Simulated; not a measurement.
# Cost against accuracy in the optics of CaH2S2 (model structure), part 2 of 2

How far do the settings move the optical read-outs of CaH2S2 (model structure)? The structure is a model built here, which may or may not match a known phase.

DFT, PBE, plane-wave PAW, default files, scalar-relativistic, independent-particle optical response without local fields.

So far. Step 4 (Coarser mesh, 6×6×1): The static polarisability stays at 1.32 Å, the least direct gap stays at 3.92 eV, the onset stays at 3.92 eV and the strongest peak stays at 6.57 eV, in 74 % of the base run's time. Step 5 (Scissors of 0.5 eV): The static polarisability goes from 1.32 to 1.23 Å, the least direct gap goes from 3.92 to 4.42 eV, the onset goes from 3.92 to 4.42 eV and the strongest peak goes from 6.57 to 7.07 eV, at about the same cost.

### Step 7. Biaxial strain, x +2.0 %, y +2.0 % (continued)

The absorbance of the free sheet has structure finer than the step of the table below, so its rows give means over 1 eV, whole bins alone (the curve runs from 0 to 20 eV). Peaks (eV: height): base run 4.3: 3.30, 5.1: 13.5, 5.8: 7.34, 6.5: 13.9, 7.5: 8.67, 8.8: 8.38, 13.1: 9.28; biaxial strain, x +2.0 %, y +2.0 % 4.3: 3.41, 5.0: 13.4, 5.7: 6.79, 6.3: 13.6, 8.6: 8.18, 12.9: 9.10.

The runs together. The absorbance of the free sheet by photon energy; means over each step:

| photon energy (eV) | base run (%) | biaxial strain, x +2.0 %, y +2.0 % (%) |
| --- | --- | --- |
| 3 | 0 | 0 |
| 4 | 1.59 | 1.66 |
| 5 | 6.56 | 6.60 |
| 6 | 6.59 | 7.95 |
| 7 | 10.4 | 8.60 |
| 8 | 5.56 | 5.27 |
| 9 | 7.27 | 6.70 |
| 10 | 6.05 | 5.44 |
| 11 | 5.08 | 5.05 |
| 12 | 5.56 | 5.45 |
| 13 | 6.72 | 6.62 |
| 14 | 4.68 | 4.21 |
| 15 | 3.24 | 2.95 |
| 16 | 2.33 | 2.28 |
| 17 | 2.17 | 2.06 |
| 18 | 1.51 | 1.36 |
| 19 | 1.04 | 1.01 |

The static polarisability goes from 1.32 to 1.29 Å, the least direct gap goes from 3.92 to 3.88 eV, the onset goes from 3.92 to 3.88 eV and the strongest peak goes from 6.57 to 6.34 eV, at about the same cost.

### Step 8. Line width, 0.3 eV

The broadening is typed; it stands in for lifetimes and for the finite mesh, and it sets peak heights.

The input, input.yaml:

```yaml
crystal:
  lattice:
    - [4.4985620586, 0.0, 0.0]
    - [2.2492810293, 3.8958690233, 0.0]
    - [0.0, 0.0, 30.665821231]
  atoms:
    - { symbol: Ca, position: [0.6666666667, 0.6666666667, 0.3324054788] }
    - { symbol: S, position: [0.0, 0.0, 0.2876540119] }
    - { symbol: S, position: [0.3333333333, 0.3333333333, 0.3719294604] }
    - { symbol: H, position: [0.0, 0.0, 0.2436322351] }
    - { symbol: H, position: [0.3333333333, 0.3333333333, 0.3273858609] }
  periodic: [true, true, false]
kpoints:
  mp_grid: { grid: [7, 7, 1] }
scf:
  occupations: { method: fixed }
hamiltonian:
  xc: pbe
  pseudopotentials: { kind: paw }
output:
  optics:
    e_range: [0, 20]
    de: 0.05
    sigma: 0.3
    nscf_kmesh: { grid: [9, 9, 1] }
    bands: { spectra_wanted_up_to: 20 }
```

Launch:

```
> dft run input.yaml --threads 4 --pin off --max-ram 8192MiB --backend cpu --events-out ev --progress --plain --runs-dir out
```

Numbers of over 12 decimals in the logs are rounded to 6 here.

The log of the run:

```text
[...]
Crystal: 5 atoms, lattice volume = 555.019 Å³
Basis set: ecut = 420 eV, 10839 PW (Γ)
Bands: 17, of which v1, the nominal top of the filled ones, is band 12 counted from 1 (11 counted from 0)
[...]
k-points: 8 of 49 (time reversal used)
[...]
SCF 1 converged in 10 iterations: F = -3656.953607 eV  dr2 = 4.29e-12
[...]
SCF converged after 10 iterations
Free energy (F): -3656.953607 eV
[...]
Fermi energy:    -5.703179 eV
[...]
(head of the table of spectra)
# eps_inf(xx yy zz) = 1.522333 1.522333 1.469019
# eps_inf_bands = all
# eps_inf_summed_bands(xx yy zz) = 1.520468 1.520468 1.467552
# eps_inf_completed(xx yy zz) = 1.522333 1.522333 1.469019
# k_sum = mesh_cells
# eps2_relative_error = 0.0075
# eps_inf_relative_error = 0.0048
# f_sum_n_eff(xx yy zz) = 18.761116 18.761116 19.180789 of n_electrons = 24.000000
# f_sum_n_eff_momentum_only(xx yy zz) = 21.744895 21.744895 22.277709
# n_bands = 164
# n_bands_set_by = photon_energy
# valid_up_to_ev = 27.856045
# evaluated_top_ev = 70.700000
# all_electron_strengths = true
# band_completion = completed
# lanczos_steps = 3
# wanted_up_to_ev = 20.000000
# change_inside_cells = 0.0000 (estimated)
```

Elapsed: 91 s, on 4 threads of AMD EPYC 7R43, shared host; peak memory 2.1 GiB.

This step gave:

```
static polarisability along x                         : 1.316 Å
onset (0.5 % absorbance, or the direct gap if higher) : 3.920 eV
strongest absorbance peak                             : 6.674 eV
peak absorbance                                       : 11.83 %
least direct gap on the mesh                          : 3.920 eV
bands summed                                          : 164
spectra valid up to                                   : 27.86 eV
program's estimate of the k-sum error in Im epsilon   : 0.75 %
electrons in the f-sum                                : 18.76
```

The absorbance of the free sheet has structure finer than the step of the table below, so its rows give means over 1 eV, whole bins alone (the curve runs from 0 to 20 eV). Peaks (eV: height): base run 4.3: 3.30, 5.1: 13.5, 5.8: 7.34, 6.5: 13.9, 7.5: 8.67, 8.8: 8.38, 13.1: 9.28; line width, 0.3 eV 5.2: 9.24, 6.7: 11.8, 8.9: 7.37, 13.0: 7.45.

The runs together. Table of absorbance of the free sheet by photon energy; means over each step:

| photon energy (eV) | base run (%) | line width, 0.3 eV (%) |
| --- | --- | --- |
| 2 | 0 | 0 |
| 3 | 0 | 0.00347 |
| 4 | 1.59 | 1.52 |
| 5 | 6.56 | 6.56 |
| 6 | 6.59 | 7.08 |
| 7 | 10.4 | 10.1 |
| 8 | 5.56 | 5.80 |
| 9 | 7.27 | 7.11 |
| 10 | 6.05 | 6.07 |
| 11 | 5.08 | 5.15 |
| 12 | 5.56 | 5.56 |
| 13 | 6.72 | 6.64 |
| 14 | 4.68 | 4.64 |
| 15 | 3.24 | 3.27 |
| 16 | 2.33 | 2.39 |
| 17 | 2.17 | 2.13 |
| 18 | 1.51 | 1.53 |
| 19 | 1.04 | 1.05 |

The static polarisability stays at 1.32 Å, the least direct gap stays at 3.92 eV, the onset stays at 3.92 eV and the strongest peak goes from 6.57 to 6.67 eV, at about the same cost.

### Step 9. The ladder

Missteps, static runs and runs along another axis are left out of this table.

Times are for 4 threads of AMD EPYC 7R43, shared host. The series side by side:

| no. | run | static polarisability along x (Å) | onset (0.5 % absorbance, or the direct gap if higher) (eV) | strongest absorbance peak (eV) | time | memory (GiB) |
| --- | --- | --- | --- | --- | --- | --- |
| 1 | spectrum | 1.315 | 3.920 | 6.573 | 94 s | 2.1 |
| 2 | coarser mesh, 6×6×1 | 1.315 | 3.920 | 6.573 | 69 s | 2.0 |
| 3 | scissors of 0.5 eV | 1.227 | 4.420 | 7.072 | 95 s | 2.0 |
| 4 | biaxial strain, x +2.0 %, y +2.0 % | 1.288 | 3.883 | 6.335 | 99 s | 2.2 |
| 5 | line width, 0.3 eV | 1.316 | 3.920 | 6.674 | 91 s | 2.1 |

### Step 10. Summary of results

```json
{"static polarisability along x": "1.32 Å", "onset (0.5 % absorbance, or the direct gap if higher)": "3.92 eV", "strongest absorbance peak": "6.57 eV", "peak absorbance": "14.0 %"}
```

In words: The static polarisability, missteps apart, moves most in “scissors of 0.5 eV” (-7 %) and “biaxial strain, x +2.0 %, y +2.0 %” (-2 %). It changes by under 1 % in “line width, 0.3 eV” and “coarser mesh, 6×6×1”. Lines 0.1 eV wide carry a tail of absorption under the direct gap, past the threshold already at 3.88 eV. Across the runs of step 9 the static polarisability along x runs from 1.23 Å (scissors of 0.5 eV) to 1.32 Å (line width, 0.3 eV). Excitons and phonon-assisted transitions are missing, and so are local fields; PBE gaps are as a rule too small, which pulls the onset down and the polarisability up. In the base run ε includes the program's bounded estimate of what the bands above those summed add. In the base run the cell is 31.7 Å high, and the in-plane polarisability is (ε − 1) times that height over 4π; a run in another cell uses its own height.

[Logs are printed without paths, hosts, clocks, repeated set-up lines and the standing remarks that a program may print on its own settings, such as how far it seeks lower states.]

[Hosts, paths, dates, database ids (printed as entryN), source tags and the programs' standing remarks are cut or masked in the printed files.]
